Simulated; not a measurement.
## From PBEsol to G0W0: GaS (layers cut from the bulk crystal)

Aim: the quasiparticle gap of GaS (layers cut from the bulk crystal), starting from PBEsol.

Method: PBEsol, then G0W0 on it, plane waves, PAW.

## Step 1: Starting point

The cell holds 8 atoms: 4 S and 4 Ga. Its edges and angles: a = 3.604 Å, b = 3.604 Å, c = 52.300 Å, α = 90.0°, β = 90.0°, γ = 120.0°. It derives from GaS. Regions: layer 1, 4 atoms (2 S and 2 Ga); layer 2, 4 atoms (2 S and 2 Ga). Vacuum lies along c.

The start is a generated structure, not a measured one. At the settings of the band run the largest force is still 0.06 eV/Å. The Coulomb interaction is cut off across the vacuum.

## Step 2: Relaxing the structure

Gaps follow bond lengths, so the structure is brought to rest first.

This step: DFT, PBEsol-D3(BJ), plane waves, PAW; PAW set soft_1.

input.yaml

```yaml
crystal:
  lattice:
    - [3.6036486935, 0.0, 0.0]
    - [-1.8018243468, 3.120851315, 0.0]
    - [0.0, 0.0, 52.3]
  atoms:
    - { symbol: S, position: [0.76194846, 0.23805154, 0.3799550466] }
    - { symbol: Ga, position: [0.0952818, 0.9047182, 0.4003288194] }
    - { symbol: Ga, position: [0.0952818, 0.9047182, 0.4469119954] }
    - { symbol: S, position: [0.42861513, 0.57138487, 0.4672857601] }
    - { symbol: S, position: [0.0952818, 0.9047182, 0.5327142399] }
    - { symbol: Ga, position: [0.42861513, 0.57138487, 0.5530880046] }
    - { symbol: Ga, position: [0.42861513, 0.57138487, 0.5996711806] }
    - { symbol: S, position: [0.76194846, 0.23805154, 0.6200449534] }
  periodic: [true, true, false]
kpoints:
  mp_grid: { grid: [6, 6, 1] }
hamiltonian:
  xc: pbesol
  dispersion: d3bj
  pseudopotentials: { kind: paw, paw: { folder: soft_1 }, xc_functional: pbe }
scf:
  occupations: { method: fermi_dirac, width: 0.02 }
relax:
  f_tol: 0.01
  max_steps: 100
  cell: {}
```

Run with:

```bash
$ dft run input.yaml --threads 4 --pin off --max-ram 17510MiB --backend cpu --events-out ev --progress --plain --runs-dir out
```

Numbers of over 12 decimals in the logs are rounded to 6 here.

What it wrote:

```text
Engine: dft, aarch64-unknown-linux-gnu
Pseudopotentials: kind: paw
Pseudopotential: S, paw, valence charge 6, recommended cutoff 420 eV (normal), soft_1/S.paw
Pseudopotential: Ga, paw, valence charge 13, recommended cutoff 420 eV (normal), soft_1/Ga.paw
Functional definition: PBEsol
  exchange = pbesol_x
  correlation = pbesol_c
Crystal: 8 atoms, lattice volume = 588.189 Å³
Basis set: ecut = 420 eV, 11335 PW (Γ), exchange–correlation on 50×50×720 points (8 copies of the dense FFT grid, shifted against one another)
Bands: 46, of which v1, the nominal top of the filled ones, is band 38 counted from 1 (37 counted from 0)
Symmetry: 12 space group operations
Space group: P-3m1 (ITA 164), of the structure as read, at distance tolerance 8.4e-5 Å
k-points: 7 of 36
Non-local potential: S, projectors of the file, l = 0: 2, l = 1: 2, l = 2: 1
Non-local potential: Ga, projectors of the file, l = 0: 2, l = 1: 2, l = 2: 3, l = 3: 1
PAW form: soft (Blöchl's): semilocal exchange-correlation on the pseudo side does not see the compensation charge
PAW frozen core: S, regenerated for the run's functional, and the local potential with it (the file was generated under x = pbe(κ = 0.804, μ = 0.219515), c = pbe(β = 0.066725))
PAW frozen core: Ga, regenerated for the run's functional, and the local potential with it (the file was generated under x = pbe(κ = 0.804, μ = 0.219515), c = pbe(β = 0.066725))
PAW one-centre angular grid: S, 110 points (default); XC on 64 Gauss nodes
PAW one-centre angular grid: Ga, 590 points (default); XC on 64 Gauss nodes
Initial density: superposition of atomic densities (neutral atoms: chi_scale 0, normalization atom)
Initial wavefunctions: pseudopotential atomic-orbital guess
Functional: x = pbesol(κ = 0.804, μ = 0.123457), c = pbesol(β = 0.046)
SCF iter   1: F=—  HF=-18520.001284 eV  |F-HF|=—  |Δ(HF+E_count)|=         —  Δρ=2.27e-2  dr2=3.20e0  ethr=3.10e-3  ⟨swp⟩=16.6  Hψ=2103  notcnv=0
preconditioner: auto → Resta (q_TF=auto, 1.940 Å⁻¹)  ε∞=2.0  [insulator: Δε(μ)=2.204 eV  Ē_g=13.652 eV  σ=0.020 eV  W_gap=1.00  n_scr=32 (ndim 8)  ℏωp=13.3 eV  f_vac=0.688  D(μ)=0.00/eV (n_scr^D=0)  ε∞_Penn≈2.0  vacuum switching on, ρ_ref=1.4e-2 e/Å³]
SCF iter   2: F=—  HF=-18519.250729 eV  |F-HF|=—  |Δ(HF+E_count)|=   7.51e-1  Δρ=1.22e-2  dr2=6.29e-1  ethr=3.10e-3  ⟨swp⟩=4.7  Hψ=793  notcnv=0  defer=16
SCF iter   3: F=—  HF=-18519.196815 eV  |F-HF|=—  |Δ(HF+E_count)|=   5.39e-2  Δρ=5.00e-3  dr2=1.54e-1  ethr=8.28e-4  ⟨swp⟩=3.9  Hψ=685  notcnv=0  defer=16
SCF iter   4: F=—  HF=-18519.178069 eV  |F-HF|=—  |Δ(HF+E_count)|=   1.87e-2  Δρ=1.34e-3  dr2=9.96e-3  ethr=2.03e-4  ⟨swp⟩=4.3  Hψ=827  notcnv=0  defer=16
SCF iter   5: F=—  HF=-18519.178855 eV  |F-HF|=—  |Δ(HF+E_count)|=   7.86e-4  Δρ=3.96e-4  dr2=8.64e-3  ethr=1.31e-5  ⟨swp⟩=4.0  Hψ=726  notcnv=0  defer=16
SCF iter   6: F=—  HF=-18519.177854 eV  |F-HF|=—  |Δ(HF+E_count)|=   1.00e-3  Δρ=1.85e-4  dr2=2.20e-4  ethr=1.14e-5  ⟨swp⟩=2.7  Hψ=384  notcnv=0  defer=16
SCF iter   7: F=—  HF=-18519.177946 eV  |F-HF|=—  |Δ(HF+E_count)|=   9.25e-5  Δρ=5.75e-5  dr2=4.22e-5  ethr=2.90e-7  ⟨swp⟩=3.4  Hψ=748  notcnv=0  defer=16
SCF iter   8: F=—  HF=-18519.177950 eV  |F-HF|=—  |Δ(HF+E_count)|=   4.13e-6  Δρ=2.74e-5  dr2=5.77e-6  ethr=5.55e-8  ⟨swp⟩=2.7  Hψ=663  notcnv=0  defer=16
SCF iter   9: F=—  HF=-18519.177953 eV  |F-HF|=—  |Δ(HF+E_count)|=   2.84e-6  Δρ=1.31e-5  dr2=1.77e-6  ethr=7.60e-9  ⟨swp⟩=3.6  Hψ=786  notcnv=0  defer=16
SCF iter  10: F=-18519.177953 eV  HF=-18519.177953 eV  |F-HF|=9.12e-9  |Δ(HF+E_count)|=   5.88e-7  Δρ=2.83e-6  dr2=5.80e-8  ethr=1.32e-10  ⟨swp⟩=6.0  Hψ=1935  notcnv=0
SCF 1 converged in 10 iterations: F = -18519.177953 eV  dr2 = 5.80e-8
  greatest PAW one-centre occupation: 0.995 electrons in one spin orbital (limit 2), on the Ga atom at site 5 (counted from 0), in its partial waves of l = 2
relax step   1: F+E_penalty+E_count = -18519.17795252 eV  Δ(F+E_penalty+E_count) = +0.000e0 eV  max|allowed force component| = 1.003e-1 eV/Å  Δτ_max = 0.0000 Å  P = -3.547 N/m  Ω = 588.189 Å³  fix = [c, alpha, beta]  reactions: c -0.000 N/m  (10 SCF iters, dr2 threshold 1.00e-7 eV, accepted)
[...]
relax step   2: F+E_penalty+E_count = -18519.25159323 eV  Δ(F+E_penalty+E_count) = -7.364e-2 eV  max|allowed force component| = 1.484e-1 eV/Å  Δτ_max = 0.1937 Å  P = -1.215 N/m  Ω = 571.522 Å³  energy of the carried Pulay correction = +8.559e-4 eV  fix = [c, alpha, beta]  reactions: c -0.000 N/m  (9 SCF iters, dr2 threshold 8.00e-7 eV, accepted)
[...]
relax step   3: F+E_penalty+E_count = -18519.25493121 eV  Δ(F+E_penalty+E_count) = -3.338e-3 eV  max|allowed force component| = 8.276e-2 eV/Å  Δτ_max = 0.1835 Å  P = +0.524 N/m  Ω = 568.072 Å³  energy of the carried Pulay correction = +1.036e-3 eV  fix = [c, alpha, beta]  reactions: c +0.000 N/m  (8 SCF iters, dr2 threshold 8.00e-7 eV, accepted)
[...]
relax step   4: F+E_penalty+E_count = -18519.26140684 eV  Δ(F+E_penalty+E_count) = -6.476e-3 eV  max|allowed force component| = 9.556e-2 eV/Å  Δτ_max = 0.1170 Å  P = +0.434 N/m  Ω = 569.105 Å³  energy of the carried Pulay correction = +9.820e-4 eV  fix = [c, alpha, beta]  reactions: c +0.000 N/m  (8 SCF iters, dr2 threshold 4.28e-7 eV, accepted)
[...]
relax step   5: F+E_penalty+E_count = -18519.26396349 eV  Δ(F+E_penalty+E_count) = -2.557e-3 eV  max|allowed force component| = 3.009e-3 eV/Å  Δτ_max = 0.0311 Å  P = +0.026 N/m  Ω = 569.652 Å³  energy of the carried Pulay correction = +9.534e-4 eV  fix = [c, alpha, beta]  reactions: c +0.000 N/m  (6 SCF iters, dr2 threshold 5.71e-7 eV, accepted)
[...]
relax step   6: F+E_penalty+E_count = -18519.26300098 eV  Δ(F+E_penalty+E_count) = +9.625e-4 eV  max|allowed force component| = 3.110e-3 eV/Å  Δτ_max = 0.0000 Å  P = +0.027 N/m  Ω = 569.652 Å³  fix = [c, alpha, beta]  reactions: c +0.000 N/m  stress off target by 2.66e-2 N/m on what of the cell is left free  SCF on the basis re-selected at this cell (its energy is not comparable with the rows above)  (9 SCF iters)
basis re-selected at this cell: Δ(F+E_penalty+E_count) = +9.625e-4 eV, ΔP = +0.000 N/m vs the last step (what re-selecting the basis moved, of the pressure what is left beyond the Pulay correction that the steps carried, after the strain that the cell walked since its last selection, with what the two solves' SCF thresholds leave and, on support functions, any second-order correction that the steps lacked; it is no measure of the basis error at this ecutwfc). The dense FFT grid was sized anew with the basis: this SCF ran on 24×24×360 points, the steps before it on 25×25×360, so part of this shift can come from that change (see relax.cell in the input reference). [rest of the remark cut]
SCF converged after 9 iterations
Free energy (F): -18519.263001 eV
Harris-Foulkes:  -18519.263001 eV  (|F-HF|=5.82e-10)
Internal energy: -18519.263001 eV  (E = F + TS)
E sigma→0 (E₀):  -18519.263001 eV
Fermi energy:    -4.861732 eV
--- Per-component energies (eV) ---
  E_band       = -1221.996429
  E_kinetic    = 870.819124
  E_local      = -406808.387421  (includes V_loc(G=0)·N_el)
  E_nonlocal   = -229.037512
  E_hartree    = 203583.057025
  E_xc         = -603.534406
  E_vxc        = -554.656914  (∫ρ·V_xc dr)
  E_paw        = -10177.335928  (= ΣΔE_a)
  E_vpaw       = -1666.846926  (= ΣTr[D̂ρ^β])
  E_aug_tail   = -0.000847  (compensation charges beyond the density's cutoff)
  E_ewald      = 194843.170078
  E_disp       = -1.712829  (pairwise vdW)
  E_core_change = 3.699714  (= ΣΔE_core)
  E_smearing   = -0.000000  (= −TS)
  E_closure    = 0.000000  (closes the sum)
  Σ components = -18519.263001   (vs F -18519.263001, Δ=0.00e0)
--- Forces (eV/Å), atoms counted from 1 ---
  atom   1  S     -0.00000000    -0.00000000     0.00153178
  atom   2  Ga    -0.00000000    -0.00000000     0.00126148
  atom   3  Ga     0.00000000     0.00000000     0.00311049
  atom   4  S      0.00000000     0.00000000     0.00138463
  atom   5  S     -0.00000000    -0.00000000    -0.00138463
  atom   6  Ga    -0.00000000    -0.00000000    -0.00311049
  atom   7  Ga     0.00000000     0.00000000    -0.00126148
  atom   8  S      0.00000000     0.00000000    -0.00153178
  max |Σ_I F_I| component: 4.63e-18 eV/Å
--- 2D stress c σ (N/m, compression-positive) ---
        0.026621       0.000000       0.000000
        0.000000       0.026621       0.000000
        0.000000       0.000000       0.000000
  P = ½ c Tr σ = 0.0266 N/m
--- Relaxed structure (5 steps of the walk, 5 accepted, 1 SCFs on fresh bases) ---
  F+E_penalty+E_count = -18519.26300098 eV   max|allowed force component| = 3.110e-3 eV/Å   (the final SCF, on the basis selected at the relaxed cell)
  cell:  # Å, volume = 569.6523 Å³
    - [3.546409, 2.840907141731578e-11, 0]
    - [-1.773204, 3.071280, 0]
    - [0, 0, 52.3]
  atoms:
    - { symbol: S, position: [0.761948, 0.238052, 0.384230] }
    - { symbol: Ga, position: [0.095282, 0.904718, 0.405109] }
    - { symbol: Ga, position: [0.095282, 0.904718, 0.451353] }
    - { symbol: S, position: [0.428615, 0.571385, 0.472154] }
    - { symbol: S, position: [0.095282, 0.904718, 0.527846] }
    - { symbol: Ga, position: [0.428615, 0.571385, 0.548647] }
    - { symbol: Ga, position: [0.428615, 0.571385, 0.594891] }
    - { symbol: S, position: [0.761948, 0.238052, 0.615770] }
```

It took 22 s on 4 threads of Arm Neoverse V2, shared host; peak memory 1.1 GiB; 86 s of CPU time.

The steps of the relaxation:

```
step  energy less that of the first step (eV)  largest force component (eV/Å)  volume (Å³)
   1                                   0.0000                          0.1003       588.19
   2                                  -0.0736                          0.1484       571.52
   3                                  -0.0770                          0.0828       568.07
   4                                  -0.0835                          0.0956       569.11
   5                                  -0.0860                          0.0030       569.65
  6*                                  -0.0850                          0.0031       569.65
```

Relaxation steps marked * repeat the geometry before them on a plane-wave basis chosen anew for their cell, so energy and pressure can jump there.

Forces are held to the 12 operations that the run works with; a distortion that breaks them can't arise in this run.

```
cell as run  before  after  change
      a (Å)   3.604  3.546  -1.6 %
      b (Å)   3.604  3.546  -1.6 %
```

The atoms that moved most (Å, along periodic axes as changes of fractional coordinates times the final cell, across vacuum about the mean position):

```
atom     dx     dy      dz  length
  S4  0.000  0.000   0.255   0.255
  S5  0.000  0.000  -0.255   0.255
 Ga7  0.000  0.000  -0.250   0.250
 Ga2  0.000  0.000   0.250   0.250
 Ga6  0.000  0.000  -0.232   0.232
 Ga3  0.000  0.000   0.232   0.232
  S1  0.000  0.000   0.224   0.224
  S8  0.000  0.000  -0.224   0.224
```

## Step 3: Bands along the symmetry lines

Levels along a band path, at the cheap level, show where the edges lie and whether the meshes to come will hold them.

This step: DFT, PBEsol, plane waves, PAW; PAW set soft_1.

The cell differs from the one that the last finished run ended in (c 52.300 → 47.400 Å).

input.yaml

```yaml
crystal:
  lattice:
    - [3.5464086612, 0.0, 0.0]
    - [-1.7732043306, 3.0712799928, 0.0]
    - [0.0, 0.0, 47.4]
  atoms:
    - { symbol: S, position: [0.7619484638, 0.2380515363, 0.3722619839] }
    - { symbol: Ga, position: [0.0952817971, 0.9047182029, 0.3952999891] }
    - { symbol: Ga, position: [0.0952817971, 0.9047182029, 0.4463243284] }
    - { symbol: S, position: [0.4286151304, 0.5713848696, 0.4692752707] }
    - { symbol: S, position: [0.0952817971, 0.9047182029, 0.5307247293] }
    - { symbol: Ga, position: [0.4286151304, 0.5713848696, 0.5536756716] }
    - { symbol: Ga, position: [0.4286151304, 0.5713848696, 0.6047000109] }
    - { symbol: S, position: [0.7619484638, 0.2380515363, 0.6277380161] }
  periodic: [true, true, false]
kpoints:
  mp_grid: { grid: [6, 6, 1] }
  band_path:
    path:
      - [0, 0, 0]
      - [0.5, 0, 0]
      - [0.3333333333333, 0.3333333333333, 0]
      - [0, 0, 0]
    npoints: 10
hamiltonian:
  xc: pbesol
  pseudopotentials: { kind: paw, paw: { folder: soft_1 }, xc_functional: pbe }
scf:
  occupations: { method: fermi_dirac, width: 0.02 }
  n_extra_bands: 6
output:
  eigenvalues: true
  forces: true
  stress: true
  write_density: true
  write_potential: true
  elf: true
  volumetric_format: npy
```

What it wrote:

```text
[...]
Crystal: 8 atoms, lattice volume = 516.281 Å³
Basis set: ecut = 420 eV, 9957 PW (Γ), exchange–correlation on 48×48×640 points (8 copies of the dense FFT grid, shifted against one another)
Bands: 44, of which v1, the nominal top of the filled ones, is band 38 counted from 1 (37 counted from 0)
Symmetry: 12 space group operations
[...]
k-points: 7 of 36
[...]
SCF iter   1: F=—  HF=-18518.352749 eV  |F-HF|=—  |Δ(HF+E_count)|=         —  Δρ=2.43e-2  dr2=3.18e0  ethr=3.10e-3  ⟨swp⟩=16.0  Hψ=2005  notcnv=0
[...]
SCF iter  10: F=-18517.550175 eV  HF=-18517.550175 eV  |F-HF|=2.44e-8  |Δ(HF+E_count)|=   3.01e-8  Δρ=1.84e-6  dr2=2.78e-8  ethr=1.32e-10  ⟨swp⟩=25.7  Hψ=3581  notcnv=0
SCF 1 converged in 10 iterations: F = -18517.550175 eV  dr2 = 2.78e-8
[...]
NSCF: frozen V_eff on 31 k-points
SCF converged after 10 iterations
Free energy (F): -18517.550175 eV
[...]
Internal energy: -18517.550175 eV  (E = F + TS)
E sigma→0 (E₀):  -18517.550175 eV
Fermi energy:    -4.861752 eV
[...]
--- Forces (eV/Å), atoms counted from 1 ---
  atom   1  S      0.00000000    -0.00000000    -0.05934703
  atom   2  Ga     0.00000000    -0.00000000    -0.04385983
  atom   3  Ga     0.00000000     0.00000000    -0.02455219
  atom   4  S      0.00000000     0.00000000    -0.00424309
  atom   5  S      0.00000000    -0.00000000     0.00424309
  atom   6  Ga     0.00000000    -0.00000000     0.02455219
  atom   7  Ga     0.00000000     0.00000000     0.04385983
  atom   8  S      0.00000000     0.00000000     0.05934703
  max |Σ_I F_I| component: 2.54e-17 eV/Å
--- 2D stress c σ (N/m, compression-positive) ---
        2.588323      -0.000000       0.000000
       -0.000000       2.588323       0.000000
        0.000000       0.000000       0.000000
  P = ½ c Tr σ = 2.5883 N/m
--- Band table (eV; the first three rows and the last of 7) ---
  k-point 0: bands = [... 34 lower, -6.9237, -6.9237, -6.7449, -5.8859, -3.6636, -3.2700, -2.5572, -2.3942, ... 2 higher]
  k-point 1: bands = [... 34 lower, -7.3493, -7.2756, -6.4743, -5.9232, -2.7616, -2.6302, -1.9789, -1.9253, ... 2 higher]
  k-point 2: bands = [... 34 lower, -7.9719, -7.8750, -6.7159, -6.6094, -3.6406, -3.2900, -2.9291, -2.7307, ... 2 higher]
  k-point 6: bands = [... 34 lower, -8.2036, -8.1873, -7.5761, -7.5761, -3.2176, -2.9129, -2.9129, -2.5779, ... 2 higher]
```

Elapsed: 9.7 s, on 4 threads; peak memory 0.99 GiB; 37 s of CPU time.

This step gave:

```yaml
filled_bands: 38
gap: 2.030 eV
valence_top_at: k = (0.100, 0.000, 0.000)
conduction_bottom_at: M
least_direct_gap: 2.222 eV
cell_height: 47.40 Å
thickness_between_outer_atoms: 12.11 Å
ionisation_potential_top_face: 5.859 eV
electron_affinity_top_face: 3.829 eV
```

The gap is indirect, with the least direct gap 0.19 eV higher.

Electronic bands along the path, in eV, zero at the top of the highest nominally filled band:

```
  point  band 35  band 36  band 37  band 38  band 39  band 40  band 41  band 42
      Γ    -1.06    -1.06    -0.89    -0.03     2.20     2.59     3.30     3.46
halfway    -1.82    -1.73    -0.60    -0.33     2.64     2.92     3.47     3.59
      M    -2.38    -2.27    -1.54    -1.23     2.03     2.18     2.53     2.67
halfway    -2.56    -2.38    -1.62    -1.27     2.45     2.64     3.18     3.55
      K    -2.34    -2.33    -1.72    -1.72     2.64     2.95     2.95     3.28
halfway    -2.49    -2.31    -0.58    -0.45     3.30     3.50     3.64     3.79
      Γ    -1.06    -1.06    -0.89    -0.03     2.20     2.59     3.30     3.46
```

ELF in the ca plane at fractional y = 0.571, with atoms of S and Ga within 0.2 Å of it. It is the smooth field of the valence electrons, not physical close to the nuclei.

Ten even steps from '0' (0.00) to '9' (0.92), each cell a mean:
```
00000000000000002468887532454322211000267777
00000000000000001357777432344223454310146776
00000000000000000124454322222236888862014553
00000000000000000000111110000257877995001222
00000000000000000000000000000257602897100121
00000000000000000000000000000258612897100121
00000000000000000001122111101247888984001332
00000000000000000134555322222235788751024554
00000000000000002467887432344322343210157776
```
Columns run along c (16.0 Å, from fractional 0.22 to 0.55 of the cell), rows up along a (3.5 Å). Atoms in or near the plane, at fractional coordinates: S at (0.47, 0.43).

Electrostatic potential energy in the ca plane at fractional y = 0.571, with atoms of S and Ga within 0.2 Å of it. With pseudopotentials it is smooth inside the atoms' cores, unlike the true potential.

Ten even steps from '0' (-30 eV) to '9' (0 eV), each cell a mean:
```
99999999999999999998766656888766789999998767
99999999999999999998777667888776788999998777
99999999999999999999888888898887655799999876
99999999999999999999999888999986100279999865
99999999999999999999999999999984000059999758
99999999999999999999999999999984000059999758
99999999999999999999998888999887300379999865
99999999999999999999888778898877766899998876
99999999999999999998776667888766788999998777
```
Columns run along c (16.0 Å, from fractional 0.22 to 0.55 of the cell; values clipped at the 3rd and 97th percentile), rows up along a (3.5 Å). Atoms in or near the plane, at fractional coordinates: S at (0.47, 0.43).

(Part 1 of 2 ends here.)

[Paths, hosts, dates, memory and timing lines, banners, echoed tables and standing remarks are left out of the program output.]

[Logs are printed without paths, hosts, clocks, repeated set-up lines and the standing remarks that a program may print on its own settings, such as how far it seeks lower states.]

[Runs of the session that timed out or met a known fault of the program may be left out.]

[Cells called generated may have been cut or substituted from an entry of the Crystallography Open Database or the Materials Project.]

[Hosts, paths, dates, database ids (printed as entryN), source tags and the programs' standing remarks are cut or masked in the printed files.]
